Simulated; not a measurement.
# TiNF (Pmmn): hand estimate of the constrained screening of the on-site repulsion U and Hund's J on titanium

I want a d–p model of TiNF, with the Ti t₂g and anion p orbitals kept explicitly, and it needs a repulsion U and a Hund exchange J on titanium. A constrained-RPA run supplies both. Before using them I want to know whether their size makes sense: how far should the crystal reduce the bare repulsion, and why should it reduce J so much less?

I treat this form of TiNF as hypothetical; its cell is a relaxed, computed one. The space group, with two roomy formula units in the cell, fits the layered FeOCl type of the heavier titanium nitride halides.

| quantity | symbol | value | unit | origin |
| --- | --- | --- | --- | --- |
| volume of the cell | $V$ | 95.54 | Å³ | from the cell |
| valence electrons in the cell: 2 Ti × 4 + 2 N × 5 + 2 F × 7 | $N$ | 32 | – | counted from the periodic table |
| bare on-site repulsion, mean over the orbitals of the metal shell | $V_0$ | 17.28 | eV | computed [1] |
| bare Hund exchange | $J_0$ | 0.645 | eV | computed [1] |
| long-wave limit of the constrained inverse dielectric function | $\varepsilon_r^{-1}(0)$ | 0.441 | – | computed [1] |

[1] Computed: unnamed code, constrained RPA on LDA, plane waves, PAW.

Constants: $\hbar^2/2m_0$ = 3.81 eV Å²; $e^2/4\pi\varepsilon_0$ = 14.4 eV Å; $a_B$ = 0.52918 Å.

## From the matrix element to one integral

The constrained repulsion is

$$U=\langle\phi\phi|\varepsilon_r^{-1}v|\phi\phi\rangle ,$$

where $\varepsilon_r$ leaves out transitions inside the target bands. Anion p → t₂g transitions therefore do not screen here, because the model will treat them itself. Anion p → e_g transitions still do.

My first approximation is to replace the crystal by a homogeneous, isotropic medium, so that each Fourier component is screened separately. With $f(q)$ the form factor of the orbital density, and $e^2$ short for $e^2/4\pi\varepsilon_0$,

$$U=\int\frac{d^3q}{(2\pi)^3}\,\frac{4\pi e^2}{q^2}\,|f(q)|^2\,\varepsilon_r^{-1}(q)=\frac{2e^2}{\pi}\int_0^\infty |f(q)|^2\,\varepsilon_r^{-1}(q)\,dq .$$

The $q^2$ of the volume element cancels that of the Coulomb law, so long waves carry full weight.

My second approximation is a Gaussian density, $|f|^2=e^{-\sigma^2q^2}$. Without screening,

$$V_0=\frac{2e^2}{\pi}\cdot\frac{\sqrt\pi}{2\sigma}=\frac{e^2}{\sqrt\pi\,\sigma}.$$

I fix the width by the computed bare repulsion:

$$\sigma=\frac{14.4\ \text{eV Å}}{\sqrt\pi\times17.28\ \text{eV}}=0.4702\ \text{Å}.$$

## Simple division

If every wavenumber were screened like the longest wave, the factor would come out of the integral:

$$\varepsilon_r(0)=\frac{1}{0.441}=2.27,\qquad U^{(0)}=17.28\ \text{eV}\times0.441=7.62\ \text{eV}.$$

In a real medium $\varepsilon_r^{-1}(q)$ rises towards one, since electrons cannot follow a very short wave. I assume that on the way it never falls below its long-wave value. As $|f|^2$ is never negative, $U^{(0)}$ is then a lower bound for any homogeneous isotropic medium of this kind, whatever the orbital's shape.

## Letting the screening fade with wavenumber

I put all the screening strength into one pole at $\omega_q$:

$$\varepsilon^{-1}(q)=1-\frac{\omega_p^2}{\omega_q^2}\quad\Rightarrow\quad \varepsilon(q)=1+\frac{\omega_p^2}{\omega_q^2-\omega_p^2}.$$

For the pole I choose

$$\omega_q^2=\omega_p^2\left[1+\frac{1}{\varepsilon_\infty-1}+\frac{q^2}{q_{TF}^2}\right]+\left(\frac{\hbar q^2}{2m_0}\right)^2,$$

which gives

$$\varepsilon(q)=1+\left[\frac{1}{\varepsilon_\infty-1}+\frac{q^2}{q_{TF}^2}+\left(\frac{\hbar^2q^2/2m_0}{\hbar\omega_p}\right)^2\right]^{-1}.$$

The first term fixes the long-wave value, for which I use $\varepsilon_\infty=\varepsilon_r(0)$. The second alone would give Thomas–Fermi screening, and the third gives the free-electron limit at short waves.

The density of valence electrons is

$$n=\frac{N}{V}=\frac{32}{95.54\ \text{Å}^3}=0.3349\ \text{Å}^{-3}.$$

Using all of them is generous, because part of their strength belongs to the excluded transitions. A smaller density would weaken the screening and raise U. The plasma energy follows from $\omega_p^2=4\pi ne^2/m_0$:

$$\hbar\omega_p=\sqrt{8\pi n\,e^2\,\frac{\hbar^2}{2m_0}}=\sqrt{8.417\times14.4\times3.81}\ \text{eV}=21.49\ \text{eV}.$$

For the Thomas–Fermi wavenumber, $q_{TF}^2=6\pi ne^2/E_F$. With $E_F=\hbar^2k_F^2/2m_0$ and $n=k_F^3/3\pi^2$, this becomes $4k_F/\pi a_B$:

$$q_{TF}=\sqrt{\frac{4(3\pi^2n)^{1/3}}{\pi a_B}}=\sqrt{\frac{4\times9.916^{1/3}}{1.662}}\ \text{Å}^{-1}=2.274\ \text{Å}^{-1}.$$

I do the integral by the midpoint rule: intervals of 0.5 Å⁻¹, both functions taken at the centres, and the products added.

form factor and single-pole inverse dielectric function at the centres of intervals of 0.5 1/Å (from the two formulas):

| q (1/Å) | exp(−σ²q²) | 1/ε(q) | product |
| --- | --- | --- | --- |
| 0.25 | 0.986 | 0.444 | 0.438 |
| 0.75 | 0.883 | 0.475 | 0.419 |
| 1.25 | 0.708 | 0.538 | 0.381 |
| 1.75 | 0.508 | 0.626 | 0.318 |
| 2.25 | 0.327 | 0.720 | 0.235 |
| 2.75 | 0.188 | 0.802 | 0.151 |
| 3.25 | 0.0968 | 0.864 | 0.0836 |
| 3.75 | 0.0446 | 0.907 | 0.0405 |
| 4.25 | 0.0184 | 0.936 | 0.0173 |
| 4.75 | 0.00682 | 0.955 | 0.00651 |
| 5.25 | 0.00226 | 0.968 | 0.00218 |

The products add up to 2.09, so

$$U^{(1)}=\frac{2\times14.4\ \text{eV Å}}{\pi}\times2.09\times0.5\ \text{Å}^{-1}=9.58\ \text{eV}.$$

As a check on the step width, the form-factor column summed in the same way returns $V_0$.

## Why J escapes

The exchange integral contains the overlap density $\phi_m\phi_{m'}$ of two different orbitals. They are orthogonal, so this density has no net charge and its form factor vanishes at $q=0$. The long waves, where the medium screens best, are missing from J.

For a multipole of order $l$ the simplest form is $|f|^2\propto q^{2l}e^{-\sigma^2q^2}$. Setting its derivative to zero gives $2l/q=2\sigma^2q$, hence a peak at $q=\sqrt l/\sigma$. The unit of this scale is

$$q_J=\frac1\sigma=\frac{1}{0.4702\ \text{Å}}=2.13\ \text{Å}^{-1}.$$

Products of two d orbitals contain $l=2$ and $l=4$. I take the single wavenumber $2q_J$, the peak for $l=4$, as a rough stand-in for both:

$$J^{(1)}=\frac{J_0}{\varepsilon(2q_J)}=\frac{0.645\ \text{eV}}{1+1/(4.297+10.35)}=0.60\ \text{eV}.$$

Here 4.297 is the sum of the first two terms in the bracket of $\varepsilon(q)$, and 10.35 is the third.

| step | symbol | value | unit |
| --- | --- | --- | --- |
| valence-electron density | $n$ | 0.3349 | 1/Å³ |
| free-electron plasma energy | $\hbar\omega_p$ | 21.49 | eV |
| width parameter of the orbital | $\sigma$ | 0.4702 | Å |
| long-wave dielectric constant | $\varepsilon_r(0)$ | 2.27 | – |
| simple division | $U^{(0)}$ | 7.62 | eV |
| Thomas-Fermi wavenumber | $q_{TF}$ | 2.274 | 1/Å |
| sum of the products | $\sum$ | 2.09 | – |
| homogeneous model | $U^{(1)}$ | 9.58 | eV |
| wavenumber at which q²exp(−σ²q²) peaks | $q_J$ | 2.13 | 1/Å |
| J screened by the model at twice that wavenumber | $J^{(1)}$ | 0.60 | eV |

## Against the constrained RPA

The reference is the full constrained-RPA calculation on LDA. My bare values and $\varepsilon_r^{-1}(0)$ come from the same calculation, so this tests only how the screening acts on the orbital.

| quantity | model | reference value | unit | model less reference |
| --- | --- | --- | --- | --- |
| simple division, against the constrained-RPA U | 7.62 | 6.98 (a) | eV | +0.64 (+9.2 %) |
| homogeneous model, against the same | 9.58 | 6.98 (a) | eV | +2.60 (+37 %) |
| J, against the constrained-RPA J | 0.60 | 0.52 (a) | eV | +0.0800 (+15.4 %) |

(a) Full calculation, as in [1].

The full calculation leaves 0.40 of the bare U. Simple division leaves 0.44 and the wavenumber-dependent model 0.55. The better-reasoned model is the worse estimate, so the near hit of simple division rests on two cancelling errors: it screens short waves too strongly and ignores the screening close to the site.

The reference lies below the lower bound derived above. So no homogeneous isotropic medium whose screening is strongest for long waves can repair the estimate. The likely cause, argued from the structure, is that the screening charge is unevenly spread. The p → e_g transitions involve the metal's own d states and so act close to the site, while the space between the layers dilutes the cell average. The full calculation shows a similarly deep reduction on nitrogen but not on fluorine, so the extra screening belongs to the Ti–N part of the layer and not to titanium alone.

For J the full calculation leaves about 0.8 of the bare value. The error of 0.08 eV looks small, but my estimate removes only about a third of what the full screening removes. One possible cause is my choice of wavenumber. The $l=2$ peak lies at $\sqrt2/\sigma$, about 3 Å⁻¹, where the table gives an inverse dielectric function between 0.802 and 0.864. That is much closer to the reference. But the local screening that lowers U can act on J too, so the wavenumber need not be the only cause. The much weaker reduction of J agrees with the explanation by missing long waves.

## What I would use it for

I would use U and J in the d–p model to correct the computed absorption edge of TiNF. If the correction on titanium takes the usual DFT+U form, an orbital of occupation $n_d$ is shifted by $(U-J)(\tfrac12-n_d)$. The t₂g states are nominally empty, so an error in U moves the gap by at most about half its size. That is roughly 0.3 eV for simple division and 1.3 eV for the homogeneous model; the error in J hardly matters.

Simple division is therefore good enough to choose the range of U for a first scan. To keep the part of the gap error that comes from U below 0.1 eV, U must be good to about 0.2 eV, and I would take the constrained-RPA value. It belongs to the d–p model only: in a model with t₂g bands alone, the p → t₂g transitions also screen and U is smaller. It is also a static value, and U rises towards $V_0$ above the plasmon energy.

Cost of the run (SCF and constrained RPA, LDA, TiNF, 6 atoms, k-mesh 8×6×4, cutoff 420 eV, screening k-mesh 6×4×2): 12 min of wall time on 4 threads of Arm Neoverse V2, shared host.

[Starting structures of one or more of these runs were taken from the Materials Project.]
